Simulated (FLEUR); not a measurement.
# HoSb: parallel and opposed starts

A self-consistent run ends on one state, which hangs on the start. Several orders of HoSb are started in FLEUR and their energies compared.

Main program and level: FLEUR MaX-R8.1; PBE with U = 6 eV on Ho f; all-electron FLAPW, Dirac cores, scalar-relativistic bands.

This is a report of a sequence of runs, with most program output left out.

## 1. Set-up

The structure is cubic, space group Fm-3m (No. 225). The conventional cell has a = 6.130 Å, b = 6.130 Å, c = 6.130 Å, α = 90.00°, β = 90.00°, γ = 90.00°. Nearest to Ho lie 6 Sb at 3.06 Å. Nearest to Sb lie 6 Ho at 3.06 Å. Farther neighbours are not listed.

As a file:

```
Ho Sb
1.0
     0.00000    3.06500    3.06500
     3.06500    0.00000    3.06500
     3.06500    3.06500    0.00000
Ho Sb
1 1
Direct
  0.00000 0.00000 0.00000
  0.50000 0.50000 0.50000
```

## 2. Run 1 (ferro +)

The parallel start comes first: it shows whether parallel moments hold. A Hubbard U acts on the open shell, since semilocal functionals spread its electrons too much.

The file n_mmp_mat seeds the f occupations with whole cubic orbitals by Hund's first rule, so that the U acts from the first pass. inpgen writes inp.xml from crystal.txt; cutoffs, mixing, functional, smearing and local orbitals are then set in the file. The k list default-1 (kpts.xml, not shown) is a Γ-centred 6×6×6 mesh; where the ranks do not divide the number of points, some are split in two of half the weight.

File inp.xml:

```
<?xml version="1.0" encoding="UTF-8" standalone="no"?>
<fleurInput fleurInputVersion="0.39">
   <comment>
      HoSb
   </comment>
   <calculationSetup>
      <cutoffs Kmax="3.6" Gmax="10.8" GmaxXC="10.8" numbands="0"/>
      <scfLoop itmax="130" minDistance="0.0001" maxIterBroyd="15" imix="Anderson" alpha="0.05" precondParam="0.0" spinf="2.0" sdNocoIR="T"/>
      <coreElectrons ctail="T" frcor="F" kcrel="0" coretail_lmax="0"/>
      <xcFunctional name="pbe" relativisticCorrections="F"/>
      <magnetism jspins="2"/>
      <soc l_soc="F" theta="0.0" phi="0.0" spav="F"/>
      <expertModes spex="0" secvar="F"/>
      <geometryOptimization l_f="F" forcealpha="1.0" forcemix="BFGS" epsdisp="0.00001" epsforce="0.00001"/>
      <ldaU l_linMix="F" mixParam="0.05" spinf="1.0"/>
   </calculationSetup>
   <cell>
      <bzIntegration valenceElectrons="36.0" mode="hist" fermiSmearingEnergy="0.00293995">
         <kPointListSelection listName="default-1"/>
         <xi:include xmlns:xi="http://www.w3.org/2001/XInclude" href="kpts.xml"> </xi:include>
      </bzIntegration>
      <xi:include xmlns:xi="http://www.w3.org/2001/XInclude" href="sym.xml"> </xi:include>
      <bulkLattice scale="1.0">
         <bravaisMatrix>
            <row-1>    0.0000000000000000     5.7920105718989996     5.7920105718989996</row-1>
            <row-2>    5.7920105718989996     0.0000000000000000     5.7920105718989996</row-2>
            <row-3>    5.7920105718989996     5.7920105718989996     0.0000000000000000</row-3>
         </bravaisMatrix>
      </bulkLattice>
   </cell>
   <atomSpecies>
      <species name="Holmium (H4.000" element="Ho" atomicNumber="67">
         <mtSphere radius="2.8" gridPoints="925" logIncrement="0.014"/>
         <atomicCutoffs lmax="10" lnonsphr="8"/>
         <electronConfig flipSpins="F">
            <coreConfig>(1s1/2) (2s1/2) (2p1/2) (2p3/2) (3s1/2) (3p1/2) (3p3/2) (4s1/2) (3d3/2) (3d5/2) (4p1/2) (4p3/2) (4d3/2) (4d5/2)</coreConfig>
            <valenceConfig>(5s1/2) (5p1/2) (5p3/2) (6s1/2) (4f5/2) (4f7/2)</valenceConfig>
            <stateOccupation state="(4f5/2)" spinUp="3.0" spinDown="1.7142857142857"/>
            <stateOccupation state="(4f7/2)" spinUp="4.0" spinDown="2.2857142857143"/>
         </electronConfig>
         <energyParameters s="6" p="6" d="5" f="4"/>
         <ldaU l="3" U="6.0" J="0.0" l_amf="F"/>
         <lo type="SCLO" l="0" n="5" eDeriv="0"/>
         <lo type="SCLO" l="1" n="5" eDeriv="0"/>
      </species>
      <species name="Antimony (Sb)" element="Sb" atomicNumber="51">
         <mtSphere radius="2.8" gridPoints="925" logIncrement="0.014"/>
         <atomicCutoffs lmax="10" lnonsphr="8"/>
         <electronConfig flipSpins="F">
            <coreConfig>(1s1/2) (2s1/2) (2p1/2) (2p3/2) (3s1/2) (3p1/2) (3p3/2) (4s1/2) (3d3/2) (3d5/2) (4p1/2) (4p3/2)</coreConfig>
            <valenceConfig>(5s1/2) (4d3/2) (4d5/2) (5p1/2) (5p3/2)</valenceConfig>
            <stateOccupation state="(5p1/2)" spinUp="0.500000" spinDown="0.500000"/>
            <stateOccupation state="(5p3/2)" spinUp="1.000000" spinDown="1.000000"/>
         </electronConfig>
         <energyParameters s="5" p="5" d="5" f="4"/>
         <lo type="SCLO" l="2" n="4" eDeriv="0"/>
      </species>
   </atomSpecies>
   <atomGroups>
      <atomGroup species="Holmium (H4.000">
         <relPos label="                   1">.0000000000 .0000000000 .0000000000</relPos>
         <force calculate="T" relaxXYZ="TTT"/>
      </atomGroup>
      <atomGroup species="Antimony (Sb)">
         <relPos label="                   2">1.000/2.000 1.000/2.000 1.000/2.000</relPos>
         <force calculate="T" relaxXYZ="TTT"/>
      </atomGroup>
   </atomGroups>
   <output dos="F" band="F" slice="F">
      <bandDOS minEnergy="-.5*Htr" maxEnergy="0.5*Htr" sigma="0.015" storeEVData="T"/>
      <plotting iplot="0" polar="F">
         <plot TwoD="T" vec1="  1.0  0.0  0.0" vec2="  0.0  1.0  0.0" vec3="  0.0  0.0  1.0" zero="  0.0  0.0  0.0" file="plot"/>
      </plotting>
      <moessbauerParams electricFieldGradient="F" isomerShift="F" coreHyperfine="F" valenceHyperfine="F"/>
   </output>
</fleurInput>
```

File crystal.txt:

```
HoSb
&input film=F cartesian=F /
0.00000000000  3.06500000000  3.06500000000
3.06500000000  0.00000000000  3.06500000000
3.06500000000  3.06500000000  0.00000000000
1.8897261246
1.0 1.0 1.0

2
67 0.00000000000  0.00000000000  0.00000000000 : 4.000
51 0.50000000000  0.50000000000  0.50000000000

&kpt div1=6 div2=6 div3=6 gamma=T /
```

Run with:

```console
OMP_NUM_THREADS=1 inpgen -f crystal.txt > inpgen.log  # inp.xml is then edited as shown
OMP_NUM_THREADS=1 mpirun -n 4 fleur_MPI > fleur.log
```

It took 22 s on 4 MPI ranks of Intel Xeon 6975P-C (Granite Rapids), shared host; peak memory 0.28 GiB.

Numbers from this step:

| Property | Result |
| --- | --- |
| free energy | -520071.2987 eV |
| program's band gap on this mesh (in a metal only a level spacing) | 0 eV |
| magnetization | 4.005 μB |
| final state | ferromagnetic |
| largest moment | 4.018 μB |

After 24 cycles the largest moment stands at 4.02 μB.

## 3. Run 2 (antiferro q=(0,1/2,1/2) +-)

Another pattern of signs weighs the neighbour shells otherwise.

The cell is doubled to 4 atoms to hold this order. The mesh is halved along the doubled vector, so that both cells sample the same points. The k list default-1 (kpts.xml, not shown) is a Γ-centred 6×3×6 mesh.

inp.xml: that of step 2 with these lines changed.

```diff
@@ -17,3 +17,3 @@
    <cell>
-      <bzIntegration valenceElectrons="36.0" mode="hist" fermiSmearingEnergy="0.00293995">
+      <bzIntegration valenceElectrons="72.0" mode="hist" fermiSmearingEnergy="0.00293995">
          <kPointListSelection listName="default-1"/>
@@ -25,4 +25,4 @@
             <row-1>    0.0000000000000000     5.7920105718989996     5.7920105718989996</row-1>
-            <row-2>    5.7920105718989996     0.0000000000000000     5.7920105718989996</row-2>
-            <row-3>    5.7920105718989996     5.7920105718989996     0.0000000000000000</row-3>
+            <row-2>   11.5840211437979992     0.0000000000000000    11.5840211437979992</row-2>
+            <row-3>   11.5840211437979992     5.7920105718989996     5.7920105718989996</row-3>
          </bravaisMatrix>
@@ -39,2 +39,16 @@
             <stateOccupation state="(4f7/2)" spinUp="4.0" spinDown="2.2857142857143"/>
+         </electronConfig>
+         <energyParameters s="6" p="6" d="5" f="4"/>
+         <ldaU l="3" U="6.0" J="0.0" l_amf="F"/>
+         <lo type="SCLO" l="0" n="5" eDeriv="0"/>
+         <lo type="SCLO" l="1" n="5" eDeriv="0"/>
+      </species>
+      <species name="Holmium (H-4.000" element="Ho" atomicNumber="67">
+         <mtSphere radius="2.8" gridPoints="925" logIncrement="0.014"/>
+         <atomicCutoffs lmax="10" lnonsphr="8"/>
+         <electronConfig flipSpins="F">
+            <coreConfig>(1s1/2) (2s1/2) (2p1/2) (2p3/2) (3s1/2) (3p1/2) (3p3/2) (4s1/2) (3d3/2) (3d5/2) (4p1/2) (4p3/2) (4d3/2) (4d5/2)</coreConfig>
+            <valenceConfig>(5s1/2) (5p1/2) (5p3/2) (6s1/2) (4f5/2) (4f7/2)</valenceConfig>
+            <stateOccupation state="(4f5/2)" spinUp="1.7142857142857" spinDown="3.0"/>
+            <stateOccupation state="(4f7/2)" spinUp="2.2857142857143" spinDown="4.0"/>
          </electronConfig>
@@ -63,4 +77,12 @@
       </atomGroup>
+      <atomGroup species="Holmium (H-4.000">
+         <relPos label="                   2">.0000000000 1.000/2.000 .0000000000</relPos>
+         <force calculate="T" relaxXYZ="TTT"/>
+      </atomGroup>
       <atomGroup species="Antimony (Sb)">
-         <relPos label="                   2">1.000/2.000 1.000/2.000 1.000/2.000</relPos>
+         <relPos label="                   3">1.000/2.000 .0000000000 1.000/2.000</relPos>
+         <force calculate="T" relaxXYZ="TTT"/>
+      </atomGroup>
+      <atomGroup species="Antimony (Sb)">
+         <relPos label="                   4">1.000/2.000 1.000/2.000 1.000/2.000</relPos>
          <force calculate="T" relaxXYZ="TTT"/>
```

File crystal.txt:

```
HoSb
&input film=F cartesian=F /
0.00000000000  3.06500000000  3.06500000000
6.13000000000  0.00000000000  6.13000000000
6.13000000000  3.06500000000  3.06500000000
1.8897261246
1.0 1.0 1.0

4
67 0.00000000000  0.00000000000  0.00000000000 : 4.000
67 0.00000000000  0.50000000000  0.00000000000 : -4.000
51 0.50000000000  0.00000000000  0.50000000000
51 0.50000000000  0.50000000000  0.50000000000

&kpt div1=6 div2=3 div3=6 gamma=T /
```

Run time: 2.2 min. Hardware: 4 MPI ranks; peak memory 0.57 GiB; 8.9 min of CPU time.

Spin moment in the muffin-tin sphere by atom:

```csv
atom,spin moment in the muffin-tin sphere (μB)
Ho1,4.02
Ho2,-4.02
Sb3,0.01
Sb4,-0.01
```

Numbers from this step:

```
free energy                                                       : -1040142.5974 eV
program's band gap on this mesh (in a metal only a level spacing) : 0.1071 eV
magnetization                                                     : 0 μB
final state                                                       : antiferromagnetic
```

It lies level with the first start, and its largest moment is 4.02 μB against 4.02 μB.

## 4. Order 3, typed as antiferro q=(0,0,1/2) +-

An opposed order shows whether neighbours prefer unlike signs.

This order needs a doubled cell of 4 atoms. The mesh is halved along the doubled vector, so that both cells sample the same points. The k list default-1 (kpts.xml, not shown) is a Γ-centred 6×6×3 mesh.

inp.xml: that of step 3 with these lines changed.

```diff
@@ -25,4 +25,4 @@
             <row-1>    0.0000000000000000     5.7920105718989996     5.7920105718989996</row-1>
-            <row-2>   11.5840211437979992     0.0000000000000000    11.5840211437979992</row-2>
-            <row-3>   11.5840211437979992     5.7920105718989996     5.7920105718989996</row-3>
+            <row-2>    5.7920105718989996     0.0000000000000000     5.7920105718989996</row-2>
+            <row-3>   11.5840211437979992    11.5840211437979992     0.0000000000000000</row-3>
          </bravaisMatrix>
@@ -78,3 +78,3 @@
       <atomGroup species="Holmium (H-4.000">
-         <relPos label="                   2">.0000000000 1.000/2.000 .0000000000</relPos>
+         <relPos label="                   2">.0000000000 .0000000000 1.000/2.000</relPos>
          <force calculate="T" relaxXYZ="TTT"/>
@@ -82,7 +82,4 @@
       <atomGroup species="Antimony (Sb)">
-         <relPos label="                   3">1.000/2.000 .0000000000 1.000/2.000</relPos>
-         <force calculate="T" relaxXYZ="TTT"/>
-      </atomGroup>
-      <atomGroup species="Antimony (Sb)">
-         <relPos label="                   4">1.000/2.000 1.000/2.000 1.000/2.000</relPos>
+         <relPos label="                   3">1.000/2.000 1.000/2.000 1.000/4.000</relPos>
+         <relPos label="                   4">1.000/2.000 1.000/2.000 -1.000/4.000</relPos>
          <force calculate="T" relaxXYZ="TTT"/>
```

File crystal.txt:

```
HoSb
&input film=F cartesian=F /
0.00000000000  3.06500000000  3.06500000000
3.06500000000  0.00000000000  3.06500000000
6.13000000000  6.13000000000  0.00000000000
1.8897261246
1.0 1.0 1.0

4
67 0.00000000000  0.00000000000  0.00000000000 : 4.000
67 0.00000000000  0.00000000000  0.50000000000 : -4.000
51 0.50000000000  0.50000000000  0.25000000000
51 0.50000000000  0.50000000000  0.75000000000

&kpt div1=6 div2=6 div3=3 gamma=T /
```

Run time: 3.1 min. Hardware: 4 MPI ranks; peak memory 0.56 GiB; 13 min of CPU time.

Spin moment in the muffin-tin sphere by atom:

```csv
atom,spin moment in the muffin-tin sphere (μB)
Ho1,4.03
Ho2,-4.03
Sb3,0.00
Sb4,0.00
```

Read from the output:

```
free energy                                                       : -1040142.6001 eV
program's band gap on this mesh (in a metal only a level spacing) : 0.1290 eV
magnetization                                                     : 0 μB
final state                                                       : antiferromagnetic
```

It lies 1.37 meV a seeded atom under the first start, and its largest moment is 4.03 μB against 4.02 μB.

## 5. Energies of the orders

Free energies are divided by the number of seeded atoms, so that cells of unlike size compare. Wavevectors q in the names are fractions of the primitive cell's reciprocal vectors.

Orders:

```csv
start,final state,typed order kept,energy over the lowest (meV a seeded atom),largest sphere moment (μB),net moment (μB a primitive cell),mesh matched,CPU time (s)
ferro +,ferromagnetic,yes,1.367,4.018,4.005,yes,85.8
"antiferro q=(0,1/2,1/2) +-",antiferromagnetic,yes,1.373,4.021,0,yes,536
"antiferro q=(0,0,1/2) +-",antiferromagnetic,yes,0,4.034,0,yes,750.7
```

## 6. Spin–orbit coupling, moments along [001]

Spin–orbit coupling ties the spins to the lattice and lets orbital moments form.

A new self-consistent run of the start antiferro q=(0,0,1/2) +-, with the moments along z. Here n_mmp_mat seeds f states of whole m by Hund's three rules.

inp.xml: that of step 2 with these lines changed.

```diff
@@ -6,3 +6,3 @@
    <calculationSetup>
-      <cutoffs Kmax="3.6" Gmax="10.8" GmaxXC="10.8" numbands="0"/>
+      <cutoffs Kmax="3.6" Gmax="10.8" GmaxXC="10.8" numbands="152"/>
       <scfLoop itmax="130" minDistance="0.0001" maxIterBroyd="15" imix="Anderson" alpha="0.05" precondParam="0.0" spinf="2.0" sdNocoIR="T"/>
@@ -11,3 +11,3 @@
       <magnetism jspins="2"/>
-      <soc l_soc="F" theta="0.0" phi="0.0" spav="F"/>
+      <soc l_soc="T" theta="0.0" phi="0.0" spav="F"/>
       <expertModes spex="0" secvar="F"/>
@@ -17,3 +17,3 @@
    <cell>
-      <bzIntegration valenceElectrons="36.0" mode="hist" fermiSmearingEnergy="0.00293995">
+      <bzIntegration valenceElectrons="72.0" mode="hist" fermiSmearingEnergy="0.00293995">
          <kPointListSelection listName="default-1"/>
@@ -26,3 +26,3 @@
             <row-2>    5.7920105718989996     0.0000000000000000     5.7920105718989996</row-2>
-            <row-3>    5.7920105718989996     5.7920105718989996     0.0000000000000000</row-3>
+            <row-3>   11.5840211437979992    11.5840211437979992     0.0000000000000000</row-3>
          </bravaisMatrix>
@@ -39,2 +39,16 @@
             <stateOccupation state="(4f7/2)" spinUp="4.0" spinDown="2.2857142857143"/>
+         </electronConfig>
+         <energyParameters s="6" p="6" d="5" f="4"/>
+         <ldaU l="3" U="6.0" J="0.0" l_amf="F"/>
+         <lo type="SCLO" l="0" n="5" eDeriv="0"/>
+         <lo type="SCLO" l="1" n="5" eDeriv="0"/>
+      </species>
+      <species name="Holmium (H-4.000" element="Ho" atomicNumber="67">
+         <mtSphere radius="2.8" gridPoints="925" logIncrement="0.014"/>
+         <atomicCutoffs lmax="10" lnonsphr="8"/>
+         <electronConfig flipSpins="F">
+            <coreConfig>(1s1/2) (2s1/2) (2p1/2) (2p3/2) (3s1/2) (3p1/2) (3p3/2) (4s1/2) (3d3/2) (3d5/2) (4p1/2) (4p3/2) (4d3/2) (4d5/2)</coreConfig>
+            <valenceConfig>(5s1/2) (5p1/2) (5p3/2) (6s1/2) (4f5/2) (4f7/2)</valenceConfig>
+            <stateOccupation state="(4f5/2)" spinUp="1.7142857142857" spinDown="3.0"/>
+            <stateOccupation state="(4f7/2)" spinUp="2.2857142857143" spinDown="4.0"/>
          </electronConfig>
@@ -63,4 +77,9 @@
       </atomGroup>
+      <atomGroup species="Holmium (H-4.000">
+         <relPos label="                   2">.0000000000 .0000000000 1.000/2.000</relPos>
+         <force calculate="T" relaxXYZ="TTT"/>
+      </atomGroup>
       <atomGroup species="Antimony (Sb)">
-         <relPos label="                   2">1.000/2.000 1.000/2.000 1.000/2.000</relPos>
+         <relPos label="                   3">1.000/2.000 1.000/2.000 1.000/4.000</relPos>
+         <relPos label="                   4">1.000/2.000 1.000/2.000 -1.000/4.000</relPos>
          <force calculate="T" relaxXYZ="TTT"/>
```

File crystal.txt:

```
HoSb
&input film=F cartesian=F /
0.00000000000  3.06500000000  3.06500000000
3.06500000000  0.00000000000  3.06500000000
6.13000000000  6.13000000000  0.00000000000
1.8897261246
1.0 1.0 1.0

4
67 0.00000000000  0.00000000000  0.00000000000 : 4.000
67 0.00000000000  0.00000000000  0.50000000000 : -4.000
51 0.50000000000  0.50000000000  0.25000000000
51 0.50000000000  0.50000000000  0.75000000000

&soc 0.0000000 0.0000000 /
&kpt div1=6 div2=6 div3=3 gamma=T /
```

Run time: 21 min. Hardware: 4 MPI ranks; peak memory 1.1 GiB.

The run was cut off at its time limit.

After 58 cycles the density distance stands at 0.059 me/bohr³, above the threshold of 0.0001.

## 7. Results

| Property | Result |
| --- | --- |
| lowest state found | antiferromagnetic (typed antiferro q=(0,0,1/2) +-) |
| largest site spin moment | 4.03 μB |
| next finished state | ferromagnetic, 1.37 meV a seeded atom higher |

What this shows: The lowest state found is antiferromagnetic, reached from the start antiferro q=(0,0,1/2) +-, with moments up to 4.03 μB. The two lowest states lie so close that the mesh, the functional or spin–orbit coupling could swap them. The self-consistent run with spin–orbit coupling gave no result. This is the lowest of 3 finished starts, no proof of the ground state. Open f shells have many stationary orbital fillings, so the state need not be the lowest, and spin-only moments miss the orbital part.

[Logs and program files are shortened in this print: banners, set-up blocks, solver, clock and traceback lines can be left out without a mark of their own.]

[Logs are printed without paths, hosts, clocks, repeated set-up lines and the standing remarks that a program may print on its own settings, such as how far it seeks lower states.]

[Hosts, paths, dates, database ids (printed as entryN), source tags and the programs' standing remarks are cut or masked in the printed files.]

[Where a cell is said to come from a database of computed structures, the database is the Materials Project.]
